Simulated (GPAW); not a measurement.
# Energy-loss spectra of TiSe2 at finite momentum

What would EELS show for TiSe2 at finite q? The cell comes from an older database entry, whose edges can differ from later determinations, mostly by under a per cent.

Program: GPAW 26.7.0. Level of theory: DFT, LDA, plane-wave PAW (GPAW data sets), scalar-relativistic, RPA, finite momentum transfer. Results are calculated unless marked as measured.

### Step 1. Starting point

It takes space group P-3m1 (No. 164, trigonal). The conventional cell has a = 3.536 Å, b = 3.536 Å, c = 6.004 Å, α = 90.00°, β = 90.00°, γ = 120.00°. Nearest to Se lie 3 Ti at 2.55 Å. Nearest to Ti lie 6 Se at 2.55 Å. Farther neighbours and most contacts between anions are not listed.

As a file:

```cif
data_structure
_symmetry_space_group_name_H-M 'P-3m1'
_symmetry_Int_Tables_number 164
_cell_length_a 3.5360
_cell_length_b 3.5360
_cell_length_c 6.0040
_cell_angle_alpha 90.000
_cell_angle_beta 90.000
_cell_angle_gamma 120.000
_cell_volume 65.01
loop_
_atom_site_label
_atom_site_type_symbol
_atom_site_symmetry_multiplicity
_atom_site_Wyckoff_symbol
_atom_site_fract_x
_atom_site_fract_y
_atom_site_fract_z
_atom_site_occupancy
Se1 Se 2 d 0.66667 0.33333 0.74480 1
Ti1 Ti 1 a 0.00000 0.00000 0.00000 1
```

### Step 2. Ground state

First the ground state: is it a metal or has it a gap?

This step: DFT, LDA, plane-wave PAW (GPAW data sets), scalar-relativistic, ground state (GPAW 26.7.0).

File gs.py:

```python
from ase import Atoms
from ase.dft.bandgap import bandgap
from gpaw import GPAW, PW, FermiDirac

atoms = Atoms(['Se', 'Se', 'Ti'],
              cell=[[3.536000000010, 0.000000000000, 0.000000000000],
                    [-1.768000000005, 3.062265827791, 0.000000000000],
                    [0.000000000000, 0.000000000000, 6.004000000000]],
              scaled_positions=[[0.666666666667, 0.333333333333, 0.744800000000],
                                [0.333333333333, 0.666666666667, 0.255200000000],
                                [0.000000000000, 0.000000000000, 0.000000000000]],
              pbc=[True, True, True])
atoms.calc = GPAW(mode=PW(450), xc='LDA', kpts={'size': (9, 9, 4), 'gamma': True},
                  occupations=FermiDirac(0.05), maxiter=150, txt='gs.txt')
print('energy (eV)', atoms.get_potential_energy())
print('Fermi level (eV)', atoms.calc.get_fermi_level())
print('valence electrons', atoms.calc.get_number_of_electrons())
print('gap (eV)', bandgap(atoms.calc, output=None)[0])
print('direct gap (eV)', bandgap(atoms.calc, direct=True, output=None)[0])
atoms.calc.write('gs.gpw')
```

On the command line:

```console
OMP_NUM_THREADS=1 python gs.py
```

Numbers of over 12 decimals in the logs are rounded to 6 here.

The program printed:

```text
__  _  _
 | _ |_)|_||  |
 |__||  | ||/\| - 26.7.0

Versions:
  Python: 3.12.14
  ASE:    3.29.0
  Numpy:  2.5.5
  Scipy:  1.18.1
  Libxc:  7.0.0

Input parameters:
  mode=PW(ecut=450.000000),
  kpts=MonkhorstPack(size=(9, 9, 4), gamma=True),
  maxiter=150,
  occupations=Occupations(name='fermi-dirac', width=0.05, fixmagmom=False),
  xc=XC(name='LDA')

Diagonalizing LCAO Hamiltonian
Converting LCAO to pw mode

[...]
| band index |      eig [eV] | occ [0-2] |
|          0 |       -50.946 |     2.000 |
|          1 |       -27.494 |     2.000 |
|          2 |       -27.484 |     2.000 |
[...]
|         16 |         9.374 |     0.000 |
|        ... |               |           |
|         18 |        11.650 |     0.000 |

No gap
No difference between direct/indirect transitions

--- standard output ---
energy (eV) -19.152072
Fermi level (eV) 6.015419
valence electrons 24.0
gap (eV) 0.0
direct gap (eV) 0.0
[key lines of the parts left out:]
Converged in 10 steps
Free energy:     -19.155354
dipole moment: (-5.662070, -9.806992, -19.227978)  # |e|*Ang
```

Elapsed: 23 s, on 1 thread of Arm Neoverse V1, shared host; peak memory 0.16 GiB.

This step gave:

| Property | Result |
| --- | --- |
| energy | -19.15 eV |
| Fermi energy | 6.015 eV |
| electrons | 24 |

There are states at the Fermi level within the smearing, so the occupations stay smeared.

### Step 3. Bands for the response

The response needs many more empty bands than the density does.

This step: DFT, LDA, plane-wave PAW (GPAW data sets), scalar-relativistic, bands at fixed density (GPAW 26.7.0).

File nscf.py:

```python
from ase.dft.bandgap import bandgap
from gpaw import GPAW, FermiDirac

calc = GPAW('gs.gpw').fixed_density(kpts={'size': (16, 16, 8), 'gamma': True}, nbands=50, convergence={'bands': 44},
                                    occupations=FermiDirac(0.05), txt='nscf.txt')
print('gap (eV)', bandgap(calc, output=None)[0])
print('direct gap (eV)', bandgap(calc, direct=True, output=None)[0])
print('top band over the Fermi level (eV)', min(calc.get_eigenvalues(kpt=k)[43] for k in range(len(calc.get_ibz_k_points()))) - calc.get_fermi_level())
calc.write('full.gpw', mode='all')
```

On the command line:

```console
OMP_NUM_THREADS=1 python nscf.py
```

The program printed:

```text
Diagonalizing LCAO Hamiltonian
Converting LCAO to pw mode
convergence criteria:
- Maximum integral of absolute [eigenst]ate change: 4e-08 eV^2 / valence electron
maximum number of iterations: 150

SCF iterations
|iter     |      energy | eigst |  dens |
|iter:   1||             | +3.41 |       |
|iter:   2||             | +2.10 |       |
|iter:   3||             | +1.13 |       |
[...]
|iter:  11||             | -6.16 |       |
|iter:  12||             | -6.93 |       |
|iter:  13||             | -7.50c|       |
SCF steps: 13
  __  _  _
 | _ |_)|_||  |
 |__||  | ||/\| - 26.7.0

Versions:
  Python: 3.12.14
  ASE:    3.29.0
  Numpy:  2.5.5
  Scipy:  1.18.1
  Libxc:  7.0.0

Input parameters:
  mode=PW(ecut=450.000000),
  convergence={'bands': 44},
  gpts=array([18, 18, 30]),
  kpts=MonkhorstPack(size=(16, 16, 8), gamma=True),
  maxiter=150,
  nbands=50,
  occupations=Occupations(name='fermi-dirac', width=0.05, fixmagmom=False),
  parallel={},
  xc=XC(name='LDA')

--- standard output ---
gap (eV) 0.0
direct gap (eV) 0.0
top band over the Fermi level (eV) 26.290795
```

Wall time 5.7 min (1 thread); peak memory 0.46 GiB.

### Step 4. Loss at finite momentum

At finite momentum transfer the loss function −Im 1/ε shows plasmons and single-particle transitions.

This step: DFT, LDA, plane-wave PAW (GPAW data sets), scalar-relativistic, RPA, finite momentum transfer (GPAW 26.7.0).

File eels.py:

```python
import numpy as np
from gpaw.response.df import DielectricFunction

df = DielectricFunction('full.gpw', frequencies={'type': 'nonlinear', 'domega0': 0.03, 'omega2': 8},
                        ecut=30,
                        eta=0.1,
                        nbands=44,
                        txt='df.txt')
for i, q_c in enumerate([[0.1250000000, 0.1250000000, 0.0000000000], [0.2500000000, 0.2500000000, 0.0000000000], [0.5000000000, 0.5000000000, 0.0000000000]]):
    df.get_eels_spectrum(xc='RPA', q_c=np.array(q_c), filename=f'eels_{i}.csv')
```

On the command line:

```console
OMP_NUM_THREADS=1 python eels.py
```

The program printed:

```text
Using integrator: PointIntegrator
NonLinearFrequencyDescriptor(from 0.000 to 88.070 eV, 529 points)
Nonperiodic BCs:  [False False False]
Using integrator: PointIntegrator
NonLinearFrequencyDescriptor(from 0.000 to 88.070 eV, 529 points)
Nonperiodic BCs:  [False False False]
Using integrator: PointIntegrator

Calculating chi0 body with:
    Ground state adapter containing:
    Number of spins: 1
    Number of kpoints: 2048
    Number of irreducible kpoints: 213
    Number of completely occupied states: 9
    Number of partially occupied states: 15

    Linear response parametrization:
    q_c: [0.125, 0.125, 0.0]
    Number of frequency points: 529
    Planewave cutoff: 30.0
    Number of bands: 44
    Number of planewaves: 27
    Broadening (eta): 0.1

Integrating chi0 body.

Symmetries of q_c:
    Direct symmetries (Uq -> q): 2
    Indirect symmetries (TUq -> q): 0
In total 2 allowed symmetries.

1040 groups of equivalent kpoints. 49.21875% reduction.

Integral kind: spectral function
```

The job ended after 4.8 min (1 thread; peak memory 0.26 GiB).

Read-outs, printed or worked out from the files:

```
centre of weight of the strongest loss peak in the window : 20.80 eV
```

The loss function −Im 1/ε(q,E) has structure finer than the step of the table below, so its rows give means over 1 eV, whole bins alone (the curve runs from 0 to 26.3 eV). Peaks (eV: height): q = 0.44 Å⁻¹ 20.4: 2.05; q = 0.89 Å⁻¹ 23.7: 1.85; q = 1.78 Å⁻¹ 16.7: 0.538.

The momentum lies along (0.50, 0.87, 0.00); shown as far as the bands summed reach, 26 eV; sum at mesh points, not converged in k. Loss function −Im 1/ε(q,E) against energy loss; means over each step:

```csv
energy loss (eV),q = 0.44 Å⁻¹,q = 0.89 Å⁻¹,q = 1.78 Å⁻¹
1,0.0193,0.0149,0.00559
2,0.0459,0.0365,0.0230
3,0.0798,0.0662,0.0438
4,0.0939,0.0813,0.0623
5,0.136,0.0947,0.0773
6,0.210,0.157,0.0716
7,0.326,0.181,0.0562
8,0.281,0.270,0.0804
9,0.254,0.247,0.166
10,0.275,0.254,0.176
11,0.321,0.297,0.185
12,0.398,0.334,0.199
13,0.505,0.399,0.208
14,0.558,0.434,0.253
15,0.657,0.522,0.286
16,0.901,0.719,0.375
17,1.04,0.790,0.508
18,1.35,0.775,0.455
19,1.77,0.806,0.429
20,1.98,1.03,0.431
21,1.98,1.33,0.478
22,1.86,1.50,0.511
23,1.58,1.75,0.566
24,1.23,1.77,0.583
25,0.993,1.57,0.597
```

### Step 5. Summary of results

```
centre of weight of the strongest loss peak in the window (loss at finite momentum, q = 0.44 per Å) : 20.8 eV
```

What this shows: At q = 0.44 Å⁻¹ the loss function has distinct maxima near 7.0 eV and 20.4 eV. Heights and fine structure depend on the k-mesh and the broadening typed. The window ends at 26 eV, and stronger loss can lie above it. 

[Machine, clock and banner lines and Python warnings are left out of the logs.]

[Logs are printed without paths, hosts, clocks, repeated set-up lines and the standing remarks that a program may print on its own settings, such as how far it seeks lower states.]

[Hosts, paths, dates, database ids (printed as entryN), source tags and the programs' standing remarks are cut or masked in the printed files.]
